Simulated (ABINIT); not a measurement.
# Ca2Sn (Fm-3m): G0W0 with ABINIT, start to end

Aim: the G0W0 gap of Ca2Sn (Fm-3m) on PBEsol with spin-orbit coupling, step by step.

Main program and level: ABINIT 10.8.3; PBEsol and many-body steps on it, plane waves.

Most raw output is cut from this account.

**1. Set-up**

The structure is cubic, space group Fm-3m (No. 225). Conventional cell: a = 7.561 Å, b = 7.561 Å, c = 7.561 Å, α = 90.00°, β = 90.00°, γ = 90.00°. Ca has 4 Sn at 3.27 Å nearest. Sn has 8 Ca at 3.27 Å nearest. Farther neighbours are not listed.

The cell and positions are those that the Materials Project relaxed with its own functionals (PBE, PBE+U or r2SCAN), kept fixed.

**2. Ground state**

This step: ABINIT 10.8.3; DFT, PBEsol with spin-orbit coupling, plane waves, norm-conserving pseudopotentials.

The ground-state density comes first.

Contents of run.abi:

```
acell 3*1.0 Angstrom
rprim 
  0.000000000000 3.780530860000 3.780530860000
  3.780530860000 0.000000000000 3.780530860000
  3.780530860000 3.780530860000 0.000000000000
ntypat 2
znucl 20 50
natom 3
typat 1 1 2
xred 
  0.750000000000 0.750000000000 0.750000000000
  0.250000000000 0.250000000000 0.250000000000
  0.000000000000 0.000000000000 0.000000000000
pp_dirpath "pseudos"
pseudos "Ca.upf, Sn.upf"
ecut 32
nspinor 2
ngkpt 4 4 4
nshiftk 1
shiftk 0 0 0
kptopt 1
chksymbreak 0
nband 44
occopt 1
tolvrs 1e-10
nstep 60
prtwf 0
optforces 0
optstress 0
indata_prefix "in"
outdata_prefix "out"
tmpdata_prefix "tmp"
```

On the command line:

```console
$ OMP_NUM_THREADS=1 mpirun -n 4 abinit run.abi > log
```

It took 86 s on 4 MPI ranks of Arm Neoverse V2, shared host; peak memory 0.51 GiB.

Numbers from this step:

```
total energy               : -4243.3509 eV
gap                        : 0.5186 eV
k of the valence top       : 0.5, 0, 0
k of the conduction bottom : 0.5, 0.5, 0
least direct gap           : 0.5935 eV
```

The gap is indirect, with the least direct gap 0.07 eV higher.

**3. Empty states on the mesh, 2×2×2 mesh, 154 bands**

The sums over transitions need many empty states on a uniform mesh; this step solves for them.

run.abi, as its differences from that of step 2:

```diff
@@ -17,3 +17,3 @@
 nspinor 2
-ngkpt 4 4 4
+ngkpt 2 2 2
 nshiftk 1
@@ -22,9 +22,10 @@
 chksymbreak 0
-nband 44
-occopt 1
-tolvrs 1e-10
+iscf -2
+irdden 1
+istwfk *1
+nband 154
+nbdbuf 14
+tolwfr 1e-09
 nstep 60
-prtwf 0
-optforces 0
-optstress 0
+prtvol 0
 indata_prefix "in"
```

It took 87 s on 4 MPI ranks; peak memory 0.46 GiB; 5.8 min of CPU time.

This step gave:

```
gap                                                           : 0.5186 eV
k of the valence top                                          : 0.5, 0, 0
k of the conduction bottom                                    : 0.5, 0.5, 0
least direct gap                                              : 0.5935 eV
k points computed                                             : 3
lowest point of the top converged band, above the valence top : 28.41 eV
```

On this mesh the gap is 0.519 eV.

**4. Screening, 2×2×2 mesh, 140 bands, screening to 98 eV**

The RPA dielectric matrix is built and inverted for each q.

This step: RPA screening on PBEsol with spin-orbit coupling, plane waves, norm-conserving pseudopotentials.

run.abi, as its differences from that of step 3:

```diff
@@ -22,10 +22,11 @@
 chksymbreak 0
-iscf -2
-irdden 1
 istwfk *1
-nband 154
-nbdbuf 14
-tolwfr 1e-09
-nstep 60
-prtvol 0
+occopt 1
+irdwfk 1
+optdriver 3
+nband 140
+ecuteps 3.6
+inclvkb 0
+awtr 1
+symchi 1
 indata_prefix "in"
```

It took 18 s on 4 MPI ranks; peak memory 1.5 GiB.

This step gave:

* ε∞ with local fields, on this mesh, along the program's q direction: 36.77
* the same without local fields: 46.98
* plasma frequency: 20.83 eV
* plane waves in the screening matrix: 259

Local fields lower ε∞ by 22 %. On a Γ-centred mesh this coarse the value itself is usually too large, while a short band sum pulls it down.

**5. Self-energy, 2×2×2 mesh, 140 bands, screening to 98 eV**

The self-energy is evaluated for the states that the input lists, and the levels follow from it, in one-shot runs by the linearised quasiparticle equation.

This step: G0W0 on PBEsol with spin-orbit coupling, plane waves, norm-conserving pseudopotentials.

run.abi, as its differences from that of step 4:

```diff
@@ -25,8 +25,19 @@
 irdwfk 1
-optdriver 3
+optdriver 4
 nband 140
+gwcalctyp 0
+ecutsigx 32
+symsigma 0
+nkptgw 3
+kptgw 
+  0.5000000000 0.0000000000 0.0000000000
+  0.5000000000 0.5000000000 0.0000000000
+  0.0000000000 0.0000000000 0.0000000000
+bdgw 
+  31 38
+  31 38
+  31 40
 ecuteps 3.6
-inclvkb 0
-awtr 1
-symchi 1
+irdscr 1
+ppmodel 1
 indata_prefix "in"
```

Run time: 57 s. Hardware: 4 MPI ranks; peak memory 1.8 GiB; 3.8 min of CPU time.

This step gave:

- G0W0 gap on the points computed: 0.988 eV
- starting gap on the mesh: 0.5186 eV
- k of the valence top: 0.5, 0, 0
- k of the conduction bottom: 0.5, 0.5, 0
- Z at the valence top: 0.774
- Z at the conduction bottom: 0.782
- least direct G0W0 gap on the computed points: 1.296 eV

The gap on the mesh goes from 0.52 eV to 0.99 eV, a correction of +0.47 eV.

Limits: finite bands, cutoff and mesh; exchange with frozen shells missing; screening head approximate; coarse k mesh. v1 is the top filled band, c1 the lowest empty one. The levels before and after the correction (eV, zero at the valence-band top of each column):

|  | conduction bottom | valence top |
| --- | --- | --- |
| Kohn-Sham | 0.52 | 0.00 |
| G0W0 | 0.99 | 0.00 |

|  | level | energy (eV) |
| --- | --- | --- |
| Kohn-Sham | (0.5 0 0) v3 | -0.213 |
| Kohn-Sham | (0.5 0 0) v2-v1 | 0.000 |
| Kohn-Sham | (0.5 0 0) c1-c2 | 2.186 |
| Kohn-Sham | (0.5 0 0) c3 | 2.190 |
| Kohn-Sham | (0.5 0.5 0) v3 | -0.263 |
| Kohn-Sham | (0.5 0.5 0) v2-v1 | -0.075 |
| Kohn-Sham | (0.5 0.5 0) c1-c2 | 0.519 |
| Kohn-Sham | (0.5 0.5 0) c3 | 1.407 |
| G0W0 | (0.5 0 0) v3 | -0.244 |
| G0W0 | (0.5 0 0) v2-v1 | 0.000 |
| G0W0 | (0.5 0 0) c1-c2 | 3.121 |
| G0W0 | (0.5 0 0) c3 | 3.180 |
| G0W0 | (0.5 0.5 0) v3 | -0.500 |
| G0W0 | (0.5 0.5 0) v2-v1 | -0.308 |
| G0W0 | (0.5 0.5 0) c1-c2 | 0.988 |
| G0W0 | (0.5 0.5 0) c3 | 2.321 |

**6. Where the time went**

Times are wall times on 4 MPI ranks of Arm Neoverse V2, shared host, good to a factor of about two.

| step | time | share | memory (GiB) |
| --- | --- | --- | --- |
| ground state | 86 s | 35 % | 0.51 |
| empty states on the mesh | 87 s | 35 % | 0.46 |
| screening | 18 s | 7 % | 1.5 |
| self-energy | 57 s | 23 % | 1.8 |

**7. Summary of results**

| Quantity | Value |
| --- | --- |
| PBEsol gap | 0.52 eV, indirect |
| G0W0 gap on the mesh | 0.99 eV |
| GW settings | 2×2×2 mesh, 140 bands, screening to 98 eV, Godby-Needs plasmon pole |
| known limits | not at the basis limit; exchange with frozen shells missing; mesh may overstate the screening; screening head approximate; coarse k mesh |

**Reading.** G0W0 moves the gap on the mesh from 0.52 eV to 0.99 eV (+0.47 eV), with Z of 0.77 and 0.78 at the edges. Local fields lower the RPA ε∞ on this mesh from 46.98 to 36.77; a Γ-centred mesh this coarse tends to raise both, most where the direct gap is narrow, while a short band sum lowers them. Bands and cutoff are finite, so the gap is not at the basis limit. The miss can reach some tenths of an eV and take either sign; the mesh is an error of its own. The 2×2×2 mesh is coarse for this cell, which bears on the long-range parts of exchange and screening. The norm-conserving file of at least one element keeps a d shell over frozen s and p shells of the same row. Exchange with those shells is missing from the self-energy, an error of 0.3 to 0.9 eV in cases checked, whose sign depends on which edge lies on those atoms. The RPA ε∞ on this mesh reaches over 25; with a narrow direct gap a coarse mesh can overstate it, and the correction is then too small. The long-wavelength limit of the screening leaves out the non-local commutator, which shifts ε∞.

[Paths, hosts, dates, memory and timing lines, banners, echoed tables and standing remarks are left out of the program output.]

[Logs are printed without paths, hosts, clocks, repeated set-up lines and the standing remarks that a program may print on its own settings, such as how far it seeks lower states.]

[Runs of the session that timed out or met a known fault of the program may be left out.]

[Hosts, paths, dates, database ids (printed as entryN), source tags and the programs' standing remarks are cut or masked in the printed files.]

[G0W0 gaps are taken among the corrected bands and points alone; a level outside them can change the order at an edge.]

[Where the unnamed code stands beside ABINIT at settings called matched, ABINIT's density can come from a denser mesh and the files from another edition; pairs whose starting gaps differed by over 0.03 eV were left out, so agreement reads better than it is.]
